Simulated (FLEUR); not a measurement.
# Collinear magnetic orders of LaMnO3 with FLEUR, part 2 of 3

Does LaMnO3 prefer parallel or opposed moments?

FLEUR MaX-R8.1; PBE with U = 4 eV on Mn d; all-electron FLAPW, Dirac cores, scalar-relativistic bands.

So far, largest spin moment in the muffin-tin sphere (μB): step 2 (start 1: ferro ++) 3.88.

**3. Run 2 (antiferro +-)**

Reversing part of the moments tests the sign of the couplings between them.

File inp.xml:

```
<?xml version="1.0" encoding="UTF-8" standalone="no"?>
<fleurInput fleurInputVersion="0.39">
   <comment>
      LaMnO3
   </comment>
   <calculationSetup>
      <cutoffs Kmax="4.4" Gmax="13.2" GmaxXC="13.2" numbands="0"/>
      <scfLoop itmax="120" minDistance="0.0001" maxIterBroyd="15" imix="Anderson" alpha="0.05" precondParam="0.0" spinf="2.0" sdNocoIR="T"/>
      <coreElectrons ctail="T" frcor="F" kcrel="0" coretail_lmax="0"/>
      <xcFunctional name="pbe" relativisticCorrections="F"/>
      <magnetism jspins="2"/>
      <soc l_soc="F" theta="0.0" phi="0.0" spav="F"/>
      <expertModes spex="0" secvar="F"/>
      <geometryOptimization l_f="F" forcealpha="1.0" forcemix="BFGS" epsdisp="0.00001" epsforce="0.00001"/>
      <ldaU l_linMix="F" mixParam="0.05" spinf="1.0"/>
   </calculationSetup>
   <cell>
      <bzIntegration valenceElectrons="88.0" mode="hist" fermiSmearingEnergy="0.00183747">
         <kPointListSelection listName="default-1"/>
         <xi:include xmlns:xi="http://www.w3.org/2001/XInclude" href="kpts.xml"> </xi:include>
      </bzIntegration>
      <xi:include xmlns:xi="http://www.w3.org/2001/XInclude" href="sym.xml"> </xi:include>
      <bulkLattice scale="1.0">
         <bravaisMatrix>
            <row-1>    5.1975027331376342     3.0007796020895179     8.3626680100002098</row-1>
            <row-2>   -5.1975027331376342     3.0007796020895179     8.3626680100002098</row-2>
            <row-3>    0.0000000000000000    -6.0015592041790358     8.3626680100002098</row-3>
         </bravaisMatrix>
      </bulkLattice>
   </cell>
   <atomSpecies>
      <species name="Lanthanum (La)" element="La" atomicNumber="57">
         <mtSphere radius="2.8" gridPoints="925" logIncrement="0.014"/>
         <atomicCutoffs lmax="10" lnonsphr="8"/>
         <electronConfig flipSpins="F">
            <coreConfig>(1s1/2) (2s1/2) (2p1/2) (2p3/2) (3s1/2) (3p1/2) (3p3/2) (4s1/2) (3d3/2) (3d5/2) (4p1/2) (4p3/2) (4d3/2) (4d5/2)</coreConfig>
            <valenceConfig>(5s1/2) (5p1/2) (5p3/2) (6s1/2) (5d3/2) (5d5/2)</valenceConfig>
            <stateOccupation state="(5d3/2)" spinUp="0.200000" spinDown="0.200000"/>
            <stateOccupation state="(5d5/2)" spinUp="0.300000" spinDown="0.300000"/>
         </electronConfig>
         <energyParameters s="6" p="6" d="5" f="4"/>
         <lo type="SCLO" l="0" n="5" eDeriv="0"/>
         <lo type="SCLO" l="1" n="5" eDeriv="0"/>
      </species>
      <species name="Manganese 4.501" element="Mn" atomicNumber="25">
         <mtSphere radius="2.31" gridPoints="763" logIncrement="0.016"/>
         <atomicCutoffs lmax="8" lnonsphr="6"/>
         <electronConfig flipSpins="F">
            <coreConfig>(1s1/2) (2s1/2) (2p1/2) (2p3/2)</coreConfig>
            <valenceConfig>(3s1/2) (3p1/2) (3p3/2) (4s1/2) (3d3/2) (3d5/2)</valenceConfig>
            <stateOccupation state="(3d3/2)" spinUp="1.7505" spinDown="0.2495"/>
            <stateOccupation state="(3d5/2)" spinUp="3.0" spinDown="0.0"/>
         </electronConfig>
         <energyParameters s="4" p="4" d="3" f="4"/>
         <ldaU l="2" U="4.0" J="0.0" l_amf="F"/>
         <lo type="SCLO" l="0" n="3" eDeriv="0"/>
         <lo type="SCLO" l="1" n="3" eDeriv="0"/>
      </species>
      <species name="Manganese -4.501" element="Mn" atomicNumber="25">
         <mtSphere radius="2.31" gridPoints="763" logIncrement="0.016"/>
         <atomicCutoffs lmax="8" lnonsphr="6"/>
         <electronConfig flipSpins="F">
            <coreConfig>(1s1/2) (2s1/2) (2p1/2) (2p3/2)</coreConfig>
            <valenceConfig>(3s1/2) (3p1/2) (3p3/2) (4s1/2) (3d3/2) (3d5/2)</valenceConfig>
            <stateOccupation state="(3d3/2)" spinUp="0.2495" spinDown="1.7505"/>
            <stateOccupation state="(3d5/2)" spinUp="0.0" spinDown="3.0"/>
         </electronConfig>
         <energyParameters s="4" p="4" d="3" f="4"/>
         <ldaU l="2" U="4.0" J="0.0" l_amf="F"/>
         <lo type="SCLO" l="0" n="3" eDeriv="0"/>
         <lo type="SCLO" l="1" n="3" eDeriv="0"/>
      </species>
      <species name="Oxygen (O)" element="O" atomicNumber="8">
         <mtSphere radius="1.3" gridPoints="431" logIncrement="0.024"/>
         <atomicCutoffs lmax="6" lnonsphr="4"/>
         <electronConfig flipSpins="F">
            <coreConfig>(1s1/2)</coreConfig>
            <valenceConfig>(2s1/2) (2p1/2) (2p3/2)</valenceConfig>
            <stateOccupation state="(2p1/2)" spinUp="0.666667" spinDown="0.666667"/>
            <stateOccupation state="(2p3/2)" spinUp="1.333333" spinDown="1.333333"/>
         </electronConfig>
         <energyParameters s="2" p="2" d="3" f="4"/>
      </species>
   </atomSpecies>
   <atomGroups>
      <atomGroup species="Lanthanum (La)">
         <relPos label="                   1">-1.000/4.000 -1.000/4.000 -1.000/4.000</relPos>
         <relPos label="                   2">1.000/4.000 1.000/4.000 1.000/4.000</relPos>
         <force calculate="T" relaxXYZ="TTT"/>
      </atomGroup>
      <atomGroup species="Manganese 4.501">
         <relPos label="                   3">.0000000000 .0000000000 .0000000000</relPos>
         <force calculate="T" relaxXYZ="TTT"/>
      </atomGroup>
      <atomGroup species="Manganese -4.501">
         <relPos label="                   4">1.000/2.000 1.000/2.000 1.000/2.000</relPos>
         <force calculate="T" relaxXYZ="TTT"/>
      </atomGroup>
      <atomGroup species="Oxygen (O)">
         <relPos label="                   5">-.1933000000 -.3067000000 1.000/4.000</relPos>
         <relPos label="                   6">1.000/4.000 -.1933000000 -.3067000000</relPos>
         <relPos label="                   7">-.3067000000 1.000/4.000 -.1933000000</relPos>
         <relPos label="                   8">.1933000000 .3067000000 -1.000/4.000</relPos>
         <relPos label="                   9">-1.000/4.000 .1933000000 .3067000000</relPos>
         <relPos label="                  10">.3067000000 -1.000/4.000 .1933000000</relPos>
         <force calculate="T" relaxXYZ="TTT"/>
      </atomGroup>
   </atomGroups>
   <output dos="F" band="F" slice="F">
      <bandDOS minEnergy="-.5*Htr" maxEnergy="0.5*Htr" sigma="0.015" storeEVData="T"/>
      <plotting iplot="0" polar="F">
         <plot TwoD="T" vec1="  1.0  0.0  0.0" vec2="  0.0  1.0  0.0" vec3="  0.0  0.0  1.0" zero="  0.0  0.0  0.0" file="plot"/>
      </plotting>
      <moessbauerParams electricFieldGradient="F" isomerShift="F" coreHyperfine="F" valenceHyperfine="F"/>
   </output>
</fleurInput>
```

File crystal.txt:

```
LaMnO3
&input film=F cartesian=F /
2.75040000002  1.58794418039  4.42533333330
-2.75040000002  1.58794418039  4.42533333330
0.00000000000  -3.17588836078  4.42533333330
1.8897261246
1.0 1.0 1.0

10
57 0.75000000000  0.75000000000  0.75000000000
57 0.25000000000  0.25000000000  0.25000000000
25 0.00000000000  0.00000000000  0.00000000000 : 4.501
25 0.50000000000  0.50000000000  0.50000000000 : -4.501
8 0.80670000000  0.69330000000  0.25000000000
8 0.25000000000  0.80670000000  0.69330000000
8 0.69330000000  0.25000000000  0.80670000000
8 0.19330000000  0.30670000000  0.75000000000
8 0.75000000000  0.19330000000  0.30670000000
8 0.30670000000  0.75000000000  0.19330000000

&kpt div1=8 div2=8 div3=8 gamma=T /
```

Launch:

```sh
OMP_NUM_THREADS=1 inpgen -f crystal.txt > inpgen.log  # inp.xml is then edited as shown
OMP_NUM_THREADS=1 mpirun -n 8 fleur_MPI > fleur.log
```

The log of the run:

```text
[banner, memory and clock lines left out]
Welcome to FLEUR        (www.flapw.de)
      MaX-Release 8.1          (www.max-centre.eu)

 ========== k-point set info ==========
 Selected k-point list: default-1
 k-point list type: mesh
 0 x 0 x 0
 Number of k points: 96

 ------------Calculation Setup---------------------------
 Number of PE/node        :            8
 Number of OMP-threads    :            1
 k-points in parallel     :            8
 pe's per k-point         :            1
 No of k-point loops      :           12
 Eigenvalue solver        :       lapack
 Number of basis functions:         1203
 Approximate size of matrices (H+S) per k-point:         0.022 GB
 no density matrix found ... skipping LDA+U
 Reset of history
 Iteration:     1   Distance:      25.70264773 me/bohr^3
 Iteration:     2   Distance:      21.79540812 me/bohr^3
 Iteration:     3   Distance:      18.27949169 me/bohr^3
 Iteration:     4   Distance:       8.86288622 me/bohr^3
 Iteration:     5   Distance:       8.93142023 me/bohr^3
 Iteration:     6   Distance:       3.82040883 me/bohr^3
 Iteration:     7   Distance:       1.41152076 me/bohr^3
 Iteration:     8   Distance:       1.49060407 me/bohr^3
 Iteration:     9   Distance:       0.86855372 me/bohr^3
 Iteration:    10   Distance:       0.38981475 me/bohr^3
 Iteration:    11   Distance:       0.16729015 me/bohr^3
 Iteration:    12   Distance:       0.16006525 me/bohr^3
 Iteration:    13   Distance:       0.06029955 me/bohr^3
 Iteration:    14   Distance:       0.02592242 me/bohr^3
 Iteration:    15   Distance:       0.02164918 me/bohr^3
 Iteration:    16   Distance:       0.00466557 me/bohr^3
 Iteration:    17   Distance:       0.00426979 me/bohr^3
 Iteration:    18   Distance:       0.00244894 me/bohr^3
 Iteration:    19   Distance:       0.00118389 me/bohr^3
 Iteration:    20   Distance:       0.00083392 me/bohr^3
 Iteration:    21   Distance:       0.00061426 me/bohr^3
 Iteration:    22   Distance:       0.00031481 me/bohr^3
 Iteration:    23   Distance:       0.00018943 me/bohr^3
 Iteration:    24   Distance:       0.00007516 me/bohr^3

 ********************************************************************
 Run finished successfully
 Stop message:
   all done
 ********************************************************************

--- out.xml (last complete iteration) ---
<iteration numberForCurrentRun="   24" overallNumber="   24">
         [... left out ...]
         <bandgap value="0.0015778421" units="eV"/>
         <sumValenceSingleParticleEnergies value="-7.6192221773" units="Htr"/>
         <FermiEnergy value="0.5981868121" units="Htr"/>
         <valenceDensity>
            <mtCharges spin="1">
               <mtCharge atomType="1" total="4.3100627" s="1.0193366" p="2.8616774" d="0.2925308" f="0.1193202"/>
               <mtCharge atomType="2" total="8.7650552" s="1.1598092" p="3.2293120" d="4.2896508" f="0.0627719"/>
               <mtCharge atomType="3" total="5.0834820" s="1.1451962" p="3.2018123" d="0.6495523" f="0.0617928"/>
               <mtCharge atomType="4" total="2.0590529" s="0.6430700" p="1.4140097" d="0.0017283" f="0.0002040"/>
            </mtCharges>
            <mtCharges spin="2">
               <mtCharge atomType="1" total="4.3100628" s="1.0193366" p="2.8616774" d="0.2925309" f="0.1193202"/>
               <mtCharge atomType="2" total="5.0834827" s="1.1451963" p="3.2018124" d="0.6495528" f="0.0617928"/>
               <mtCharge atomType="3" total="8.7650559" s="1.1598091" p="3.2293119" d="4.2896516" f="0.0627719"/>
               <mtCharge atomType="4" total="2.0590528" s="0.6430700" p="1.4140096" d="0.0017283" f="0.0002040"/>
            </mtCharges>
            <spinDependentCharge spin="1" total="43.9999993" interstitial="9.1770192" mtSpheres="34.8229801"/>
            <spinDependentCharge spin="2" total="44.0000007" interstitial="9.1770195" mtSpheres="34.8229812"/>
            <totalCharge value="88.0000000000"/>
         </valenceDensity>
         [... left out ...]
         <magneticMomentsInMTSpheres units="muBohr">
            <globalMagMoment atomType="1" vec="0.00000   0.00000   0.00000"/>
            <localMagMoment atomType="1" vec="0.00000   0.00000   0.00000"/>
            <globalMagMoment atomType="2" vec="0.00000   0.00000   3.68157"/>
            <localMagMoment atomType="2" vec="0.00000   0.00000   3.68157"/>
            <globalMagMoment atomType="3" vec="0.00000   0.00000  -3.68157"/>
            <localMagMoment atomType="3" vec="0.00000   0.00000  -3.68157"/>
            <globalMagMoment atomType="4" vec="0.00000   0.00000   0.00000"/>
            <localMagMoment atomType="4" vec="0.00000   0.00000   0.00000"/>
         </magneticMomentsInMTSpheres>
         [... left out ...]
         <totalEnergy value="   -19764.3801635886" units="Htr">
            <sumOfEigenvalues value="   -11991.2091344248">
               <coreElectrons value="-11983.5899122475"/>
               <valenceElectrons value="-7.6192221773"/>
            </sumOfEigenvalues>
            <densityCoulombPotentialIntegral value="-32241.1404341136"/>
            <densityEffectivePotentialIntegral value="-32976.6431325869"/>
            <chargeDenXCDenIntegral value="-564.6082493697"/>
            <FockExchangeEnergyValence value="0.0000000000"/>
            <FockExchangeEnergyCore value="0.0000000000"/>
         [... left out ...]
            <dftUCorrection value="-0.5675534056"/>
            <tkbTimesEntropy value="0.0017936487"/>
            <freeEnergy value="-19764.3819572373"/>
            <extrapolationTo0K value="-19764.3810604129"/>
         </totalEnergy>
         [... left out ...]
         <ldaUDensityMatrixConvergence>
            <distance spin="1" distance="0.000004"/>
            <distance spin="2" distance="0.000004"/>
         </ldaUDensityMatrixConvergence>
         <densityConvergence units="me/bohr^3">
            <chargeDensity spin="1" distance="0.0000436218"/>
            <chargeDensity spin="2" distance="0.0000436450"/>
            <overallChargeDensity distance="0.0000751570"/>
            <spinDensity distance="0.0000443500"/>
         </densityConvergence>
      </iteration>
```

Run time: 7.9 min. Hardware: 8 MPI ranks of AMD EPYC 7R43, shared host; peak memory 1.4 GiB; 63 min of CPU time.

Spin moment in the muffin-tin sphere by atom:

```tsv
atom	spin moment in the muffin-tin sphere (μB)
La1	0.00
La2	0.00
Mn3	3.68
Mn4	-3.68
O5	0.00
O6	0.00
O7	0.00
O8	0.00
O9	0.00
O10	0.00
```

Numbers from this step:

```yaml
free_energy: -537816.2314 eV
program_s_band_gap_on_this_mesh_in_a_metal_only_a_level_spacing: 0.001578 eV
magnetization: 0 μB
final_state: antiferromagnetic
```

It lies 544 meV a seeded atom over the first start, and its largest moment is 3.68 μB against 3.88 μB.

**4. Ranking**

Free energies are divided by the number of seeded atoms.

Orders:

```tsv
start	final state	typed order kept	energy over the lowest (meV a seeded atom)	largest sphere moment (μB)	net moment (μB a primitive cell)	mesh matched	CPU time (s)
ferro ++	ferromagnetic	yes	0	3.881	8	yes	1711
antiferro +-	antiferromagnetic	yes	544.3	3.682	0	yes	3779
```

(Part 2 of 3 ends here.)

[Logs and program files are shortened in this print: banners, set-up blocks, solver, clock and traceback lines can be left out without a mark of their own.]

[Logs are printed without paths, hosts, clocks, repeated set-up lines and the standing remarks that a program may print on its own settings, such as how far it seeks lower states.]

[Hosts, paths, dates, database ids (printed as entryN), source tags and the programs' standing remarks are cut or masked in the printed files.]

[Where a cell is said to come from a database of computed structures, the database is the Materials Project.]
